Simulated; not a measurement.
**ZnSe (Stilleite, F-43m): converging a phonon calculation**

Aim: how dense must the meshes and how high the cutoff be for the phonons of ZnSe (Stilleite, F-43m)?

Calculated with an electronic-structure code; DFT LDA, scalar-relativistic, plane waves, PAW.

Most raw output is cut from this account.

## 1. Starting point

It takes space group F-43m (No. 216, cubic). The conventional cell has a = 5.568 Å, b = 5.568 Å, c = 5.568 Å, α = 90.00°, β = 90.00°, γ = 90.00°. Nearest to Zn lie 4 Se at 2.41 Å. Se has 4 Zn at 2.41 Å nearest. Farther neighbours and most contacts between anions are not listed.

## 2. Relaxing to small forces for the phonons

The k mesh is raised to 12×12×12 since a zone-centre run on the first mesh warned that it was too coarse for the force constants, and the cell is relaxed again on it.

The input, input.yaml:

```yaml
crystal:
  lattice:
    - [0.0, 2.783768019, 2.783768019]
    - [2.783768019, 0.0, 2.783768019]
    - [2.783768019, 2.783768019, 0.0]
  atoms:
    - { symbol: Zn, position: [0.0, 0.0, 0.0] }
    - { symbol: Se, position: [0.25, 0.25, 0.25] }
kpoints:
  mp_grid: { grid: [12, 12, 12] }
hamiltonian:
  xc: lda
scf:
  occupations: { method: fixed }
output:
  forces: true
  stress: true
  eigenvalues: true
  write_density: true
  write_potential: true
  elf: true
  volumetric_format: npy
relax:
  adjacent_minimum: "off"
  f_tol: 0.001
  max_steps: 60
  cell: { stress_tol: 0.01 }
```

Run with:

```bash
dft run input.yaml --threads 4 --pin off --max-ram 7168MiB --backend cpu --events-out ev --progress --plain --runs-dir out
```

Elapsed: 3.5 s, on 4 threads of Arm Neoverse V1, shared host; peak memory 0.4 GiB; 13 s of CPU time.

Little changed from the start: no atom moved by 0.005 Å and no cell edge by 0.1 %.

This step gave:

```yaml
pressure: -0.003880 GPa
gap_on_the_k_mesh: 1.250 eV
volume_per_atom: 21.57 Å³
direct_gap_on_mesh: 1.250 eV
```

Valence density in the ac plane of a cell with a along [110], b along [-110] and c along [001] of the cube at fractional y = 0.000, with atoms of Zn and Se within 0.2 Å of it. It is the smooth field of the valence electrons, not physical close to the nuclei.

Values in e/Å³, 8 rows by 16 columns, each cell a mean:
```
 9  1  0  1  1  0  1  5  9  1  0  1  1  0  1  5
 0  0  1 11 18  2  0  0  0  0  1 11 18  2  0  0
 0  0  1  7 11  1  0  0  0  0  1  7 11  1  0  0
 0  0  0  0  0  0  0  0  0  0  0  0  0  0  0  0
 0  0  0  0  0  0  0  0  0  0  0  0  0  0  0  0
 0  0  0  0  0  0  0  0  0  0  0  0  0  0  0  0
 0  0  0  0  0  0  0  0  0  0  0  0  0  0  0  0
16  1  0  0  0  0  1  9 16  1  0  0  0  0  1  9
```
Columns run along a (7.9 Å), rows up along c (5.6 Å), edges of the conventional cell, whose origin can differ from the input's. Atoms in or near the plane, at fractional coordinates: Zn at (0.50, 0.00), Zn at (0.00, 0.00), Se at (0.75, 0.75), Se at (0.25, 0.75).

ELF in the ac plane of a cell with a along [110], b along [-110] and c along [001] of the cube at fractional y = 0.000, with atoms of Zn and Se within 0.2 Å of it. It is the smooth field of the valence electrons, not physical close to the nuclei.

Values, 8 rows by 16 columns, each cell a mean:
```
0.06 0.18 0.52 0.73 0.73 0.64 0.27 0.08 0.06 0.18 0.52 0.73 0.73 0.64 0.27 0.08
0.19 0.48 0.78 0.53 0.41 0.76 0.62 0.24 0.19 0.48 0.78 0.53 0.41 0.76 0.62 0.24
0.11 0.47 0.72 0.60 0.52 0.72 0.60 0.19 0.11 0.47 0.72 0.60 0.52 0.72 0.60 0.19
0.02 0.16 0.46 0.65 0.67 0.54 0.25 0.05 0.02 0.16 0.46 0.65 0.67 0.54 0.25 0.05
0.02 0.03 0.07 0.15 0.17 0.09 0.03 0.02 0.02 0.03 0.07 0.15 0.17 0.09 0.03 0.02
0.11 0.08 0.04 0.02 0.02 0.03 0.06 0.10 0.11 0.08 0.04 0.02 0.02 0.03 0.06 0.10
0.17 0.17 0.11 0.04 0.03 0.08 0.16 0.17 0.17 0.17 0.11 0.04 0.03 0.08 0.16 0.17
0.02 0.14 0.20 0.28 0.29 0.23 0.18 0.05 0.02 0.14 0.20 0.28 0.29 0.23 0.18 0.05
```
Columns run along a (7.9 Å), rows up along c (5.6 Å), edges of the conventional cell, whose origin can differ from the input's. Atoms in or near the plane, at fractional coordinates: Zn at (0.50, 0.00), Zn at (0.00, 0.00), Se at (0.75, 0.75), Se at (0.25, 0.75).

Electrostatic potential energy in the ac plane of a cell with a along [110], b along [-110] and c along [001] of the cube at fractional y = 0.000, with atoms of Zn and Se within 0.2 Å of it. With pseudopotentials it is smooth inside the atoms' cores, unlike the true potential.

Ten even steps from '_' (-31 eV) to '@' (12 eV), each cell a mean:
```
__..++%%%%%%%%%%##::____..++%%%%%%%%%%##::__
::==####++====**##++::::==####++====**##++::
##%%%%++==**++==##%%####%%%%++==**++==##%%##
@@@@%%==**####==**@@@@@@@@%%==**####==**@@@@
@@@@%%++==**++==##@@@@@@@@%%++==**++==##@@@@
@@@@@@##++====**%%@@@@@@@@@@##++====**%%@@@@
@@@@@@@@%%##%%%%@@@@@@@@@@@@@@%%##%%%%@@@@@@
@@@@@@@@@@@@@@@@@@@@@@@@@@@@@@@@@@@@@@@@@@@@
@@@@@@@@@@@@@@@@@@@@@@@@@@@@@@@@@@@@@@@@@@@@
@@@@@@@@@@@@@@@@@@@@@@@@@@@@@@@@@@@@@@@@@@@@
@@@@@@@@@@@@@@@@@@@@@@@@@@@@@@@@@@@@@@@@@@@@
%%@@@@@@@@@@@@@@@@@@@@%%@@@@@@@@@@@@@@@@@@@@
++**%%@@@@@@@@@@@@##++++**%%@@@@@@@@@@@@##++
__::**@@@@@@@@@@%%==..__::**@@@@@@@@@@%%==..
____==%%@@@@@@@@##::______==%%@@@@@@@@##::__
```
Columns run along a (7.9 Å; values clipped at the 3rd and 97th percentile), rows up along c (5.6 Å), edges of the conventional cell, whose origin can differ from the input's. Atoms in or near the plane, at fractional coordinates: Zn at (0.50, 0.00), Zn at (0.00, 0.00), Se at (0.75, 0.75), Se at (0.25, 0.75).

The forces vanish by symmetry and the pressure is -0.004 GPa, within the tolerances set. The cell now holds 21.57 Å³/atom.

## 3. The dispersion

Stability and thermal properties need the whole zone. Linear response on a 4×4×4 q mesh gives force constants as far as a supercell of that size would, and the tensors from the zone-centre run are typed in so that the long-range dipole term is interpolated apart.

input.yaml, the sections that differ from step 2:

```yaml
output:
  eigenvalues: true
phonons:
  method: dfpt
  qmesh: [4, 4, 4]
  temperatures: { t_max: 1000, t_step: 50 }
  qpath:
    path:
      - [[0.0, 0.0, 0.0], [-0.5, -0.5, 0.0], [-0.375, -0.375, 0.25]]
      - [[-0.375, 0.0, 0.375], [0.0, 0.0, 0.0], [0.0, 0.0, 0.5], [-0.5, -0.25, 0.25], [-0.5, -0.5, 0.0]]
    npoints: 10
  non_analytic_term:
    high_frequency_dielectric_tensor: [[7.5186, 0.0, 0.0], [0.0, 7.5186, 0.0], [0.0, 0.0, 7.5186]]
    born_effective_charges:
      - { species: Zn, tensor: [[1.9729, 0.0, 0.0], [0.0, 1.9729, 0.0], [0.0, 0.0, 1.9729]] }
      - { species: Se, tensor: [[-1.9729, 0.0, 0.0], [0.0, -1.9729, 0.0], [0.0, 0.0, -1.9729]] }
    source: "zone-centre run at this cell"
# crystal, kpoints, hamiltonian, scf: as in step 2
# relax: removed
```

Elapsed: 5.7 min, on 4 threads; peak memory 3 GiB.

This step gave:

* sum-rule residual before enforcement: 1.38e-5 eV/Å²
* lowest frequency on the path: 0 cm⁻¹
* point group: -43m
* highest frequency on the path or at a solved wavevector: 252.9 cm⁻¹
* mean frequency: 159.8 cm⁻¹
* Debye temperature (second moment): 324 K
* logarithmic mean frequency: 140.1 cm⁻¹
* highest optical mode at the zone centre (no LO-TO term): 217.9 cm⁻¹
* lowest optical zone-centre mode: 217.9 cm⁻¹
* lowest mode on the q mesh (acoustic modes at Γ apart): 43.97 cm⁻¹
* zero-point energy per atom: 29.72 meV
* heat capacity at 300 K: 23.56 J/(mol atoms K)
* vibrational entropy at 300 K: 35.58 J/(mol atoms K)

Frequencies (cm⁻¹) solved at each irreducible wavevector; negative means imaginary. Frequencies by wavevector, by row:

| q in reciprocal lattice units | star | mode 1 | mode 2 | mode 3 | mode 4 | mode 5 | mode 6 |
| --- | --- | --- | --- | --- | --- | --- | --- |
| 0 0 0 | 1 | 0 | 0 | 0 | 217.9 | 217.9 | 217.9 |
| 0 0 0.25 | 8 | 44 | 44 | 115.6 | 218.3 | 218.3 | 242.2 |
| 0 0 -0.5 | 4 | 54 | 54 | 174.8 | 220.1 | 220.1 | 220.8 |
| 0 0.25 0.25 | 6 | 60.9 | 60.9 | 118.4 | 218.8 | 218.8 | 243.2 |
| 0 0.25 -0.5 | 24 | 67 | 88 | 162.8 | 213 | 220.7 | 232.1 |
| 0 0.25 -0.25 | 12 | 61.6 | 88.4 | 146.4 | 214.7 | 218.5 | 235.9 |
| 0 -0.5 -0.5 | 3 | 69.8 | 69.8 | 199.8 | 205.2 | 223.2 | 223.2 |
| 0.25 -0.5 -0.25 | 6 | 83.9 | 94.5 | 185.5 | 185.7 | 224.7 | 234.3 |

Interpolated from a 4×4×4 q mesh, with the LO-TO term (at Γ the limit along the path; where Γ stands inside the path, tables give the limit on arrival). The phonon branches at the labelled points (cm⁻¹):

| point | branch 1 | branch 2 | branch 3 | branch 4 | branch 5 | branch 6 |
| --- | --- | --- | --- | --- | --- | --- |
| Γ | 0 | 0 | 0 | 218 | 218 | 253 |
| halfway | 61 | 61 | 118 | 219 | 219 | 243 |
| X | 70 | 70 | 200 | 205 | 223 | 223 |
| halfway | 70 | 79 | 195 | 201 | 223 | 228 |
| U | 70 | 91 | 183 | 198 | 221 | 234 |
| jump to K | 70 | 91 | 183 | 198 | 221 | 234 |
| halfway | 50 | 76 | 121 | 218 | 222 | 237 |
| Γ | 0 | 0 | 0 | 218 | 218 | 253 |
| halfway | 44 | 44 | 116 | 218 | 218 | 242 |
| L | 54 | 54 | 175 | 220 | 220 | 221 |
| halfway | 69 | 86 | 167 | 208 | 221 | 233 |
| W | 84 | 94 | 186 | 186 | 225 | 234 |
| halfway | 77 | 82 | 192 | 196 | 224 | 230 |
| X | 70 | 70 | 200 | 205 | 223 | 223 |

Symmetry leaves 8 wavevectors to solve. The lowest mode among them, the acoustic zeros apart, lies at q = (0, 0, 0.25) and is real, 44.0 cm⁻¹.

## 4. Another q mesh, q mesh 2×2×2

The q mesh is changed to 2×2×2, to see how far the force constants must reach.

input.yaml, as its differences from that of step 3:

```diff
@@ -18,3 +18,3 @@
   method: dfpt
-  qmesh: [4, 4, 4]
+  qmesh: [2, 2, 2]
   temperatures: { t_max: 1000, t_step: 50 }
```

Elapsed: 52 s, on 4 threads; peak memory 1.1 GiB.

This step gave:

* mean frequency: 159.4 cm⁻¹
* logarithmic mean frequency: 138.5 cm⁻¹
* lowest mode on the q mesh (acoustic modes at Γ apart): 53.95 cm⁻¹
* zero-point energy per atom: 29.65 meV
* vibrational entropy at 300 K: 35.86 J/(mol atoms K)

Frequencies (cm⁻¹) solved at each irreducible wavevector; negative means imaginary. Frequencies by wavevector, by row:

| q in reciprocal lattice units | star | mode 1 | mode 2 | mode 3 | mode 4 | mode 5 | mode 6 |
| --- | --- | --- | --- | --- | --- | --- | --- |
| 0 0 0 | 1 | 0 | 0 | 0 | 217.9 | 217.9 | 217.9 |
| 0 0 -0.5 | 4 | 54 | 54 | 174.8 | 220.1 | 220.1 | 220.8 |
| 0 -0.5 -0.5 | 3 | 69.8 | 69.8 | 199.8 | 205.2 | 223.2 | 223.2 |

Interpolated from a 2×2×2 q mesh, rough between the solved points, with the LO-TO term (at Γ the limit along the path; where Γ stands inside the path, tables give the limit on arrival). Phonon branches along the path, in cm⁻¹:

| point | branch 1 | branch 2 | branch 3 | branch 4 | branch 5 | branch 6 |
| --- | --- | --- | --- | --- | --- | --- |
| Γ | 0 | 0 | 0 | 218 | 218 | 253 |
| halfway | 51 | 51 | 120 | 220 | 220 | 242 |
| X | 70 | 70 | 200 | 205 | 223 | 223 |
| halfway | 69 | 83 | 194 | 200 | 223 | 228 |
| U | 67 | 105 | 179 | 198 | 222 | 233 |
| jump to K | 67 | 105 | 179 | 198 | 222 | 233 |
| halfway | 44 | 77 | 118 | 219 | 224 | 234 |
| Γ | 0 | 0 | 0 | 218 | 218 | 253 |
| halfway | 39 | 39 | 114 | 219 | 219 | 242 |
| L | 54 | 54 | 175 | 220 | 220 | 221 |
| halfway | 64 | 95 | 167 | 206 | 222 | 231 |
| W | 84 | 103 | 180 | 188 | 228 | 232 |
| halfway | 77 | 86 | 193 | 194 | 226 | 229 |
| X | 70 | 70 | 200 | 205 | 223 | 223 |

The mean frequency is 159.4 cm⁻¹, -0.4 cm⁻¹ against the base run.

The highest branch reaches 253 cm⁻¹ on this path, at Γ. No branch goes imaginary on this path.

## 5. Another q mesh, q mesh 3×3×3

The q mesh is changed to 3×3×3, to see how far the force constants must reach.

input.yaml, as its differences from that of step 4:

```diff
@@ -18,3 +18,3 @@
   method: dfpt
-  qmesh: [2, 2, 2]
+  qmesh: [3, 3, 3]
   temperatures: { t_max: 1000, t_step: 50 }
```

It took 2.5 min on 4 threads; peak memory 1.9 GiB.

Numbers from this step:

```
mean frequency                                        : 159.5 cm⁻¹
logarithmic mean frequency                            : 138.9 cm⁻¹
lowest mode on the q mesh (acoustic modes at Γ apart) : 50.08 cm⁻¹
zero-point energy per atom                            : 29.67 meV
vibrational entropy at 300 K                          : 35.79 J/(mol atoms K)
```

Frequencies (cm⁻¹) solved at each irreducible wavevector; negative means imaginary. Frequencies by wavevector, by row:

| q in reciprocal lattice units | star | mode 1 | mode 2 | mode 3 | mode 4 | mode 5 | mode 6 |
| --- | --- | --- | --- | --- | --- | --- | --- |
| 0 0 0 | 1 | 0 | 0 | 0 | 217.9 | 217.9 | 217.9 |
| 0 0 0.3333 | 8 | 50.1 | 50.1 | 144.8 | 219.1 | 219.1 | 234 |
| 0 0.3333 0.3333 | 6 | 67.3 | 67.3 | 151.3 | 220.7 | 220.7 | 233.9 |
| 0 0.3333 -0.3333 | 12 | 68.5 | 96.7 | 172.3 | 200.7 | 220.3 | 235.9 |

The mean frequency is 159.5 cm⁻¹, -0.3 cm⁻¹ against the base run.

## 6. Another k mesh, k-mesh 4×4×4, q mesh 2×2×2

The k mesh is changed to 4×4×4 on a small fixed q mesh, to find the coarsest that serves.

input.yaml, the sections that differ from step 5:

```yaml
kpoints:
  mp_grid: { grid: [4, 4, 4] }
phonons:
  method: dfpt
  dielectric: true
  rigid_motions: translations
  qmesh: [2, 2, 2]
  temperatures: { t_max: 1000, t_step: 50 }
  qpath:
    path:
      - [[0.0, 0.0, 0.0], [-0.5, -0.5, 0.0], [-0.375, -0.375, 0.25]]
      - [[-0.375, 0.0, 0.375], [0.0, 0.0, 0.0], [0.0, 0.0, 0.5], [-0.5, -0.25, 0.25], [-0.5, -0.5, 0.0]]
    npoints: 10
# crystal, hamiltonian, scf, output: as in step 5
```

Wall time 11 s (4 threads); peak memory 0.45 GiB.

The run finished; it serves as a test, and its numbers are not taken as the result.

## 7. Another k mesh, k-mesh 6×6×6, q mesh 2×2×2

The k mesh is changed to 6×6×6 on a small fixed q mesh, to find the coarsest that serves.

input.yaml, as its differences from that of step 6:

```diff
@@ -9,3 +9,3 @@
 kpoints:
-  mp_grid: { grid: [4, 4, 4] }
+  mp_grid: { grid: [6, 6, 6] }
 hamiltonian:
```

The job ended after 20 s (4 threads; peak memory 0.58 GiB; 74 s of CPU time).

The run finished; it serves as a test, and its numbers are not taken as the result.

## 8. Another k mesh, k-mesh 8×8×8, q mesh 2×2×2

The k mesh is changed to 8×8×8 on a small fixed q mesh, to find the coarsest that serves.

input.yaml, as its differences from that of step 7:

```diff
@@ -9,3 +9,3 @@
 kpoints:
-  mp_grid: { grid: [6, 6, 6] }
+  mp_grid: { grid: [8, 8, 8] }
 hamiltonian:
```

Elapsed: 37 s, on 4 threads; peak memory 0.81 GiB; 2.3 min of CPU time.

The highest optical mode at the zone centre (no LO-TO term) is 217.8 cm⁻¹, -0.0 cm⁻¹ against the base run.

The log warns of the k mesh: “the force constants stand on the 8×8×8 k-mesh, whose period is 10.62 times the interband length at k = (0.0000, 0.0000, 0.0000), direct gap 1.250 eV, under 14: take them and everything formed from them as unconverged”.

## 9. Another k mesh, q mesh 2×2×2

The k mesh is changed to 12×12×12 on a small fixed q mesh, to find the coarsest that serves.

input.yaml, as its differences from that of step 8:

```diff
@@ -9,3 +9,3 @@
 kpoints:
-  mp_grid: { grid: [8, 8, 8] }
+  mp_grid: { grid: [12, 12, 12] }
 hamiltonian:
```

Wall time 98 s (4 threads); peak memory 1.6 GiB.

Frequencies (cm⁻¹) solved at each irreducible wavevector; negative means imaginary. Frequencies by wavevector, by row:

| q in reciprocal lattice units | star | mode 1 | mode 2 | mode 3 | mode 4 | mode 5 | mode 6 |
| --- | --- | --- | --- | --- | --- | --- | --- |
| 0 0 0 | 1 | 0 | 0 | 0 | 217.9 | 217.9 | 217.9 |
| 0 0 -0.5 | 4 | 54 | 54 | 174.8 | 220.1 | 220.1 | 220.8 |
| 0 -0.5 -0.5 | 3 | 69.8 | 69.8 | 199.8 | 205.2 | 223.2 | 223.2 |

The highest optical mode at the zone centre (no LO-TO term) is 217.9 cm⁻¹, +0.0 cm⁻¹ against the base run.

The log warns of the k mesh: “the force constants stand on the 12×12×12 k-mesh, whose period is 12.18 times the interband length at k = (0.0000, 0.0000, 0.0000), direct gap 1.250 eV, under 14: take them and everything formed from them as unconverged”.

## 10. Another cutoff, cutoff 170 eV, q mesh 2×2×2

The cutoff is set to 170 eV on a small fixed q mesh.

input.yaml, as its differences from that of step 9:

```diff
@@ -18,4 +18,2 @@
   method: dfpt
-  dielectric: true
-  rigid_motions: translations
   qmesh: [2, 2, 2]
@@ -27 +25,3 @@
     npoints: 10
+basis:
+  ecutwfc: 170
```

It took 63 s on 4 threads; peak memory 1.1 GiB; 3.8 min of CPU time.

The run finished; it serves as a test, and its numbers are not taken as the result.

## 11. Another cutoff, cutoff 230 eV, q mesh 2×2×2

The cutoff is set to 230 eV on a small fixed q mesh.

input.yaml, as its differences from that of step 10:

```diff
@@ -26,2 +26,2 @@
 basis:
-  ecutwfc: 170
+  ecutwfc: 230
```

Elapsed: 98 s, on 4 threads; peak memory 1.5 GiB; 6.1 min of CPU time.

The run finished; it serves as a test, and its numbers are not taken as the result.

## 12. Another cutoff, cutoff 290 eV, q mesh 2×2×2

The cutoff is set to 290 eV on a small fixed q mesh.

input.yaml, as its differences from that of step 11:

```diff
@@ -26,2 +26,2 @@
 basis:
-  ecutwfc: 230
+  ecutwfc: 290
```

It took 1.8 min on 4 threads; peak memory 2 GiB; 6.9 min of CPU time.

The run finished; it serves as a test, and its numbers are not taken as the result.

## 13. Another cutoff, cutoff 360 eV, q mesh 2×2×2

The cutoff is set to 360 eV on a small fixed q mesh.

input.yaml, as its differences from that of step 12:

```diff
@@ -26,2 +26,2 @@
 basis:
-  ecutwfc: 290
+  ecutwfc: 360
```

Run time: 85 s. Hardware: 4 threads; peak memory 1.7 GiB.

The highest optical mode at the zone centre (no LO-TO term) is 217.6 cm⁻¹, -0.2 cm⁻¹ against the base run.

## 14. Another cutoff, cutoff 550 eV, q mesh 2×2×2

The cutoff is set to 550 eV on a small fixed q mesh.

input.yaml, as its differences from that of step 13:

```diff
@@ -26,2 +26,2 @@
 basis:
-  ecutwfc: 360
+  ecutwfc: 550
```

It took 1.9 min on 4 threads; peak memory 1.6 GiB.

Frequencies (cm⁻¹) solved at each irreducible wavevector; negative means imaginary. Frequencies by wavevector, by row:

| q in reciprocal lattice units | star | mode 1 | mode 2 | mode 3 | mode 4 | mode 5 | mode 6 |
| --- | --- | --- | --- | --- | --- | --- | --- |
| 0 0 0 | 1 | 0 | 0 | 0 | 217.8 | 217.8 | 217.8 |
| 0 0 -0.5 | 4 | 53.9 | 53.9 | 174.7 | 220 | 220 | 220.7 |
| 0 -0.5 -0.5 | 3 | 69.8 | 69.8 | 199.7 | 205.1 | 223.1 | 223.1 |

The highest optical mode at the zone centre (no LO-TO term) is 217.8 cm⁻¹, -0.0 cm⁻¹ against the base run.

## 15. What came out

| Item | Value |
| --- | --- |
| mean frequency, q mesh 2×2×2 | 159 cm⁻¹ |
| mean frequency, q mesh 3×3×3 | 160 cm⁻¹ |
| highest optical mode at the zone centre (no LO-TO term), k-mesh 4×4×4 | 218 cm⁻¹ |
| highest optical mode at the zone centre (no LO-TO term), k-mesh 6×6×6 | 218 cm⁻¹ |
| highest optical mode at the zone centre (no LO-TO term), k-mesh 8×8×8 | 218 cm⁻¹ |
| highest optical mode at the zone centre (no LO-TO term), k-mesh 12×12×12 | 218 cm⁻¹ |
| highest optical mode at the zone centre (no LO-TO term), cutoff 170 eV | 171 cm⁻¹ |
| highest optical mode at the zone centre (no LO-TO term), cutoff 230 eV | 213 cm⁻¹ |
| highest optical mode at the zone centre (no LO-TO term), cutoff 290 eV | 218 cm⁻¹ |
| highest optical mode at the zone centre (no LO-TO term), cutoff 360 eV | 218 cm⁻¹ |
| highest optical mode at the zone centre (no LO-TO term), cutoff 550 eV | 218 cm⁻¹ |

In words: Over the whole q mesh series, coarse runs included, the mean frequency runs from 159.4 to 159.8 cm⁻¹; from 2×2×2 on it stays within 0.4 cm⁻¹ of the finest run (4×4×4), against a tolerance of 1.6. Over the whole k mesh series, coarse runs included, the lowest mode on the q mesh (acoustic modes at Γ apart) runs from 51.9 to 54.0 cm⁻¹; from 6×6×6 on all solved modes stay within 0.3 cm⁻¹ of the finest run (12×12×12), against a tolerance of 2.2. Over the whole cutoff series, coarse runs included, the lowest mode on the q mesh (acoustic modes at Γ apart) runs from -32.7 to 53.9 cm⁻¹; from 360 eV on all solved modes stay within 0.4 cm⁻¹ of the finest run (550 eV), against a tolerance of 2.2. All runs share the cell relaxed at the base settings, which is not exactly at rest under another k mesh or cutoff. The program warns that the interpolation holds no quadrupole term, so branches close to Γ can be off in this crystal. These are harmonic frequencies at zero temperature: anharmonic shifts, linewidths and thermal expansion are left out.

[Logs are printed without paths, hosts, clocks, repeated set-up lines and the standing remarks that a program may print on its own settings, such as how far it seeks lower states.]

[Hosts, paths, dates, database ids (printed as entryN), source tags and the programs' standing remarks are cut or masked in the printed files.]
